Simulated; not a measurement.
# Charge state 0 of Be_Zn in ZnO (P6_3mc), part 2 of 2

One charge state (0) of a substitutional impurity in ZnO (P6_3mc), run in a cell of 72 host atoms with 1 Zn taken out and 1 Be put in.

Plane-wave PAW DFT, PBE; relaxation and single points of a defect supercell.

So far: The structure; Relaxation, PBE.

## Step 3: Single point

Level of this step: plane-wave PAW DFT, PBE; single point of a neutral defect supercell on the structure relaxed with PBE; PAW set soft_1.

The relaxed structure is kept and the sampling changed to a 2×2×2 shifted mesh. This run also reports how far each state near the gap is spread, and the spin density at the nuclei.

The sampling is now a 2×2×2 shifted mesh.

Contents of q0_M2.point/input.yaml:

```yaml
crystal:
  checkpoint: "../q0_M2.relax_smeared.run"
  host: checkpoint
basis:
  ecutwfc: 420
  xc_grid: 2
hamiltonian:
  xc: pbe
  pseudopotentials: { kind: paw, paw: { folder: soft_1 } }
kpoints:
  mp_grid: { grid: [2, 2, 2], shift: [0.5, 0.5, 0.5] }
magnetization:
  spin_polarized: true
  initial_magnetization: 2
  spin_locking: { lock_magnetization: hard }
scf:
  occupations: { method: fermi_dirac, width: 0.01 }
  max_iter: 80
output:
  forces: true
  eigenvalues: true
  charged_corrections:
    epsilon: [5.21, 5.21, 5.27]
    static_epsilon: [10.46, 10.46, 11.47]
    defect_position: [0.444444, 0.555556, 0.000729]
  eigenstates: { localisation: true }
  populations: true
  efg: {}
  band_densities: [{ bands: [v1, v1] }, { bands: [c1, c1] }]
  write_density: true
  write_potential: true
  volumetric_format: npy
checkpoint:
  read: "../q0_M2.relax_smeared.run"
  write: "../q0_M2.point.run"
  compress: false
  write_wavefunctions: false
  write_every: 100000
```

Started as:

```console
$ dft run input.yaml --threads 4 --pin off --max-ram 7536MiB --backend cpu --events-out ev --progress --plain --runs-dir out
```

Numbers of over 12 decimals in the logs are rounded to 6 here.

The log of the run:

```text
[...]
Warning: the atoms were moved onto the symmetric positions of the space group found under crystal.symmetry.tolerance 1.0e-5 (fractional; [...]
Warning: crystal.symmetry: narrowed to the stabiliser of the k-point mesh — unitary ops 6 → 2; [...]
Warning: checkpoint.read: the run can stay near the saved state's solution: 61 site(s) moved relative to the saved geometry (max |Δs| = 4.832e-6 fractional); [...]
crystal.checkpoint: the structure is that of <dir>, a `relax` run, at its step 6: its result, under pbe at a charge of 0 e; 72 atoms read, 0 with a starting moment; crystal.structure_sha256 for this input is
[...]
Crystal: 72 atoms, lattice volume = 887.815 Å³
Basis set: ecut = 420 eV, 17399 PW (Γ), exchange–correlation on 144×144×144 points (8 copies of the dense FFT grid, shifted against one another)
Bands: 392, of which v1, the nominal top of the filled ones, is band 319 counted from 1 (318 counted from 0)
Symmetry: 2 space group operations
k-points: 3 of 8 (time reversal used)
[...]
Starting moments: Σ|m| = 2 μB on 72 of 72 sites; this step starts from the density that it was given
[...]
iter 1 solved again at ethr=9.67e-6 eV; its pass at ethr=3.10e-3 eV (dr2=6.17e-2 eV) is discarded
SCF iter   1: F=—  HF=-136700.373739 eV  |F-HF|=—  |Δ(HF+E_count)|=         —  Δρ=1.63e-3 (↑1.04e-3 ↓1.63e-3)  dr2=5.55e-2  dr2_m=2.66e-3  M=2.000 μB ∫|m|=2.000 μB  β_m=0.30  ethr=9.67e-6  ⟨swp⟩=4.3  Hψ=15577  notcnv=0
[...]
spin=Collinear: Resta preconditioning applied to the charge; magnetization (m = ρ↑ − ρ↓) channel mixes plain (no charge-response kernel on spin).
SCF iter   2: F=—  HF=-136700.363912 eV  |F-HF|=—  |Δ(HF+E_count)|=   9.83e-3  Δρ=8.53e-4 (↑5.36e-4 ↓8.53e-4)  dr2=1.25e-2  dr2_m=1.59e-3  M=2.000 μB ∫|m|=2.000 μB  β_m=0.43  ethr=8.71e-6  ⟨swp⟩=2.2  Hψ=3217  notcnv=0
[...]
SCF iter  10: F=-136700.363715 eV  HF=-136700.363715 eV  |F-HF|=1.86e-9  |Δ(HF+E_count)|=   1.62e-8  Δρ=6.74e-7 (↑6.74e-7 ↓6.45e-7)  dr2=1.11e-8  dr2_m=5.78e-10  M=2.000 μB ∫|m|=2.000 μB  ethr=1.57e-11  ⟨swp⟩=5.0  Hψ=13414  notcnv=0
SCF 1 converged in 10 iterations: F = -136700.363715 eV  dr2 = 1.11e-8
[...]
SCF converged after 10 iterations
[...]
Magnetization: 2.0000 μB (320.0000 up, 318.0000 down)
Absolute magnetization: 2.0015 μB (∫|ρ↑−ρ↓|, with the PAW one-centre terms)
[...]
Per-site moments (μB) at R_I (Å): [(0.010345, 0.825273), (0.00723443, 0.825272), (0.030990, 0.825273), [... 69 left out ...]
Free energy (F): -136700.363715 eV
[...]
Internal energy: -136700.359095 eV  (E = F + TS)
E sigma→0 (E₀):  -136700.361405 eV
Entropy (-TS):   -0.004619 eV (-0.064 meV/atom)
Fermi energy:    7.447242 (↑ 8.948851, ↓ 6.302045) eV
[...]
--- Forces (eV/Å), atoms counted from 1 ---
  atom   1  Zn    -0.00003522    -0.00127113    -0.00510470
  atom   2  Zn    -0.01289866    -0.00558906    -0.01108842
  [... 6 atoms left out ...]
  atom   9  Zn     0.00527366    -0.00534031    -0.00856747
  [... 3 atoms left out ...]
  atom  13  Zn    -0.01174370    -0.01110901    -0.01946830
  [... 2 atoms left out ...]
  atom  16  O      0.01845942     0.00886058    -0.02734383
  [... 16 atoms left out ...]
  atom  33  Zn     0.00201796    -0.00116507    -0.00561872
  atom  34  Be    -0.00702465     0.00405568     0.01783088
  atom  35  O     -0.00436575     0.00252057     0.06104882
  [... 4 atoms left out ...]
  atom  40  O     -0.00876671     0.00506146    -0.02844619
  atom  41  Zn     0.00726167    -0.00189697    -0.00856747
  [... 3 atoms left out ...]
  atom  45  Zn     0.00374884     0.01572485    -0.01946830
  [... 2 atoms left out ...]
  atom  48  O      0.00155622    -0.02041662    -0.02734383
  [... 24 atoms left out ...]
  max |Σ_I F_I| component: 1.40e-4 eV/Å
--- PAW observables at the nuclei: V_zz in 10²¹ V/m², potentials from the cell's mean, atoms counted from 1 ---
  [... 16 lines on atoms farther from the defect left out ...]
  atom   9  Zn V_zz =    +1.309798   η = 0.1169   by run symmetry: allowed
            electrostatic potential = -3944.116543 V   contact ρ = 170019.995970 e/Å³   contact ρ_s (e/Å³): all electrons +0.502604, valence +0.519793
  [... 6 lines on atoms farther from the defect left out ...]
  atom  13  Zn V_zz =    -0.968493   η = 0.2884   by run symmetry: allowed
[...]
atom  16  O  V_zz =    +0.494084   η = 0.1757   by run symmetry: allowed
[...]
atom  33  Zn V_zz =    +1.378397   η = 0.0009   by run symmetry: allowed
[...]
atom  34  Be V_zz =    -0.022595   η = 0.0944   by run symmetry: allowed
[...]
atom  35  O  V_zz =    +0.239626   η = 0.3885   by run symmetry: allowed
[...]
atom  40  O  V_zz =    +0.498493   η = 0.2312   by run symmetry: allowed
[...]
atom  41  Zn V_zz =    +1.309798   η = 0.1169   by run symmetry: allowed
[...]
atom  45  Zn V_zz =    -0.968493   η = 0.2884   by run symmetry: allowed
[...]
atom  48  O  V_zz =    +0.494084   η = 0.1757   by run symmetry: allowed
[...]
--- Band table (eV; the first three rows and the last of 6) ---
[...]
[... further k-points left out ...]
--- Löwdin populations: 72 sites ---
  site symbol       q [e]    m [muB]
     0     Zn     10.5707     0.0192
     1     Zn     10.5836     0.0183
  [... 6 atoms left out ...]
     8     Zn     10.5744     0.0175
  [... 3 atoms left out ...]
    12     Zn     10.5812     0.0190
  [... 2 atoms left out ...]
    15      O      7.2597     0.0256
  [... 16 atoms left out ...]
    32     Zn     10.5744     0.0175
    33     Be      0.4605     0.0052
    34      O      7.2661     0.0299
  [... 4 atoms left out ...]
    39      O      7.2588     0.0277
    40     Zn     10.5744     0.0175
  [... 3 atoms left out ...]
    44     Zn     10.5812     0.0190
  [... 2 atoms left out ...]
    47      O      7.2597     0.0256
  [... 24 atoms left out ...]
  spilling = 0.009479 (of n_electrons = 638.000000)
--- Band densities, each state counted as filled ---
  window                                       electrons  max residual (eV)  cut levels
  bands: [v1, v1]                    1.000000 + 1.000000             1.3e-5           0
  bands: [c1, c1]                    1.000000 + 1.000000             4.7e-5           0
```

Run time: 3.2 min. Hardware: 4 threads of Arm Neoverse V2, shared host; peak memory 5.3 GiB.

Under PBE at a 2×2×2 shifted mesh the largest force component on this structure is 0.06 eV/Å.

States next to the filling edge at the first k-point, on the run's own zero (eigenstates.tsv). The participation number counts the atoms that a state is spread over, of 72; bands count from 0.

```csv
spin,band,energy (eV),occupation,participation,largest share on,share
down,313,6.050,1.00,53.1,O67,0.04
down,314,6.068,1.00,53.9,O28,0.04
down,315,6.089,1.00,55.6,O27,0.03
down,316,6.122,1.00,51.2,O36,0.05
down,317,6.222,1.00,58.1,O67,0.03
down,318,6.287,0.83,58.2,O51,0.03
down,319,8.646,0.00,70.3,O56,0.02
down,320,9.429,0.00,59.6,O32,0.03
down,321,9.495,0.00,59.1,O36,0.02
down,322,9.743,0.00,68.7,O52,0.02
down,323,10.299,0.00,57.4,O20,0.03
up,314,6.024,1.00,55.9,O28,0.04
up,315,6.044,1.00,54.5,O27,0.03
up,316,6.078,1.00,51.4,O36,0.04
up,317,6.180,1.00,58.3,O67,0.03
up,318,6.244,1.00,58.6,O51,0.03
up,319,8.592,1.00,70.4,O56,0.02
up,320,9.376,0.00,59.6,O32,0.03
up,321,9.444,0.00,59.1,O36,0.02
up,322,9.692,0.00,68.6,O52,0.02
up,323,10.248,0.00,57.4,O20,0.03
up,324,10.318,0.00,57.1,O3,0.02
```

Valence electrons by atom (Löwdin), nearest atoms first, with the excess over far atoms of the same element, which can also hold differences between inequivalent host sites (the log counts sites from 0):

```csv
atom,distance from the centre (Å),electrons,excess
Be34,0.01,0.461,-
O35,1.72,7.266,0.009
O16,1.73,7.260,0.002
O48,1.73,7.260,0.002
O40,1.74,7.259,0.001
Zn9,3.16,10.574,0.001
Zn41,3.16,10.574,0.001
Zn13,3.16,10.581,0.008
```

The atoms' spheres hold 1.44 of the 2 μB, none over 0.04 μB.

Isotropic hyperfine couplings from the contact spin densities (Fermi contact term with core polarisation, no dipolar part), the largest:

```csv
atom,isotope,distance from the centre (Å),contact spin density (e/Å³),A (MHz)
O56,17O,5.04,0.450,-20.2
O32,17O,5.05,0.440,-19.8
O64,17O,5.04,0.440,-19.8
O55,17O,6.56,0.424,-19.0
O7,17O,4.62,0.423,-19.0
O71,17O,4.62,0.423,-19.0
O31,17O,4.62,0.420,-18.9
O63,17O,4.62,0.420,-18.9
O15,17O,4.61,0.414,-18.6
O47,17O,4.61,0.414,-18.6
```

Spin density in the ac plane at fractional y = 0.556, through the centre, with atoms of Zn and O and Be within 0.45 Å of it.

Ten even steps from '0' (0.01 × 1e-2 e/Å³) to '9' (4.95 × 1e-2 e/Å³), each cell a mean:
```
0001000000000000000001100000
0000000000000000000000000000
0000000000000000000000000000
0000000000000000000000000000
0000000000000000000000000000
0000000000000000000000000000
0046300000025400000015510000
0159500000048710000027820000
0011100000012100000001100000
0000000000000000000000000000
0000000000000000000000000000
0025200000015300000004400000
0012000000003100000002200000
0000000000000000000000000000
0000000000000000000000000000
0000000000000000000000000000
0000000000000000000000000000
0000000000000000000000000000
0046300000001100000015510000
0169500000038610000028930000
0012100000024300000001200000
0000000000000000000000000000
0000000000000000000000000000
0013100000000000000003300000
```
Columns run along a (9.8 Å), rows up along c (10.6 Å). Atoms in or near the plane, at fractional coordinates: Zn at (0.12, 0.00), O at (0.11, 0.19), Zn at (0.11, 0.50), O at (0.11, 0.69), Be at (0.44, 0.00), O at (0.44, 0.16), Zn at (0.44, 0.50), O at (0.44, 0.69), Zn at (0.77, 0.00), O at (0.78, 0.19), Zn at (0.78, 0.50), O at (0.77, 0.69).

Electrostatic potential energy in the ac plane at fractional y = 0.556, through the centre, with atoms of Zn and O and Be within 0.45 Å of it. With pseudopotentials it is smooth inside the atoms' cores, unlike the true potential.

Ten even steps from '0' (-49 eV) to '9' (11 eV), each cell a mean:
```
9510058999853479999720038999
9865689999988899999975579999
9999999999999999999999999999
9999999999999999999999999999
9999999889999999889999999999
9988899878998899878998899888
9842489889853379889963369988
9731389999841269999952259999
9975799999975589999986689999
9988899999988899999998899999
9632379999742369999852258999
8400048999500038999720017999
9510159999610048999730027999
9865689999865589999975579999
9999999999999999999999999999
9999999999999999999999999999
9999999999999999999999999999
9988999888999999888998899888
9743489889986699888963369988
9731389999842269999952149999
9965799999952379999985589999
9988899999987799999998899999
9732379999975689999852258999
8400048999842369999610027999
```
Columns run along a (9.8 Å; values clipped at the 3rd and 97th percentile), rows up along c (10.6 Å). Atoms in or near the plane, at fractional coordinates: Zn at (0.12, 0.00), O at (0.11, 0.19), Zn at (0.11, 0.50), O at (0.11, 0.69), Be at (0.44, 0.00), O at (0.44, 0.16), Zn at (0.44, 0.50), O at (0.44, 0.69), Zn at (0.77, 0.00), O at (0.78, 0.19), Zn at (0.78, 0.50), O at (0.77, 0.69).

Valence density in the ac plane at fractional y = 0.556, through the centre, with atoms of Zn and O and Be within 0.45 Å of it. It is the smooth field of the valence electrons, not physical close to the nuclei.

Ten steps, logarithmic in the rise over the least value, from '_' (0 e/Å³) to '@' (29 e/Å³), each cell a mean:
```
..::**%%**--....::::..______....::::..::++%%%%==........
....::--::......::....______....::........::::..........
________________....____________....____________________
________________________________________________________
______________....________________..____________________
....::--::............::::::............::----::........
..--++**++--........::==**++--........::==****==::......
..--++**++--..____..::++****==..______::==****==::______
__::--==--::________..--++==::..______..--====::..______
__....::....__________..::::..__________..::::..________
__::==++==..________..--++==::________..--++++--..______
..--%%@@##--..____..::**@@%%==..______::++@@@@++::______
..--**%%**::........::**%%##--..........==%%%%==........
....::--::............::--::..............::--..........
______________....________________..____________________
________________________________________________________
________________________________________________________
....::--::..........__......__..........::::--::........
..--++**++::..........--==--::........::==++**==::......
..--****++--..____..::++****==..______::==****==::______
__::====--..________::++**++--..______..--====--..______
__..::::::..________..::----..__________..::::..________
__..==++==::__________......__________..--++++::..______
..--##@@%%--..........________........::**@@@@++..______
```
Columns run along a (9.8 Å), rows up along c (10.6 Å). Atoms in or near the plane, at fractional coordinates: Zn at (0.12, 0.00), O at (0.11, 0.19), Zn at (0.11, 0.50), O at (0.11, 0.69), Be at (0.44, 0.00), O at (0.44, 0.16), Zn at (0.44, 0.50), O at (0.44, 0.69), Zn at (0.77, 0.00), O at (0.78, 0.19), Zn at (0.78, 0.50), O at (0.77, 0.69).

From the caveats of place-levels on the PBE run of this state at a 2×2×2 shifted mesh, each cut to its opening words:

- charge 0 (2 μB): its displacements don't fall off away from the defect: farther atoms stand 0.019 Å off the host's places
- charge 0 (2 μB): its moments are held at its close (magnetization.spin_locking), by a field of 1.145 eV a Bohr magneton, and its energy and levels are of the state that this [...]

## Step 4: Results

| Quantity | Value |
| --- | --- |
| charge | 0 |
| total moment | 2.00 μB, locked in the input |
| energy over the lowest state of this charge, uncorrected | 1.97 eV |
| energy gained in the first finished relaxation of this state as set up | 1.62 eV, from the randomly displaced start |
| largest displacement from the ideal sites | 0.28 Å |
| neighbours of Be34 | O 1.71, O 1.74, O 1.74, O 1.74, Zn 3.15, Zn 3.15, Zn 3.15, Zn 3.17, Zn 3.17, Zn 3.17 Å |
| move of Be34 off its site | 0.01 Å |
| states at the filling edge | filled in part |

**Reading.** At charge 0 the cell relaxes by 1.62 eV from its start (a figure that depends in part on that start) in its first finished relaxation; after the last one (PBE) atoms stand up to 0.28 Å from the ideal sites. place-levels (PBE) holds charge 0 at 0 μB (lowest) and 2 μB (1.97 eV over the lowest). Another run of this charge, with another spin or start, lies 1.97 eV lower under PBE at a 2×2×2 shifted mesh, so this is not the ground state. The energy fell by 1.622 eV from the randomly displaced start; against the sites as typed, O35 ends farthest off, by 0.28 Å, once the mean shift is taken out. Under PBE at a 2×2×2 shifted mesh, some levels at the filling edge are filled in part, under a smearing of 0.01 eV. Under PBE the spin or a carrier reads as spread out; as far as it is, those hyperfine couplings shrink as the cell grows and aren't those of a centre alone. What this leaves open: PBE makes the gap too small and tends to spread out bound carriers.

[Logs are printed without paths, hosts, clocks, repeated set-up lines and the standing remarks that a program may print on its own settings, such as how far it seeks lower states.]

[Hosts, paths, dates, database ids (printed as entryN), source tags and the programs' standing remarks are cut or masked in the printed files.]

[A defect's name tells the site on which it was built; relaxed atoms can leave that site.]

[For some hosts the program warned that the k-mesh of the response run may be too coarse for force constants and the static dielectric constant; such warnings are not shown here.]
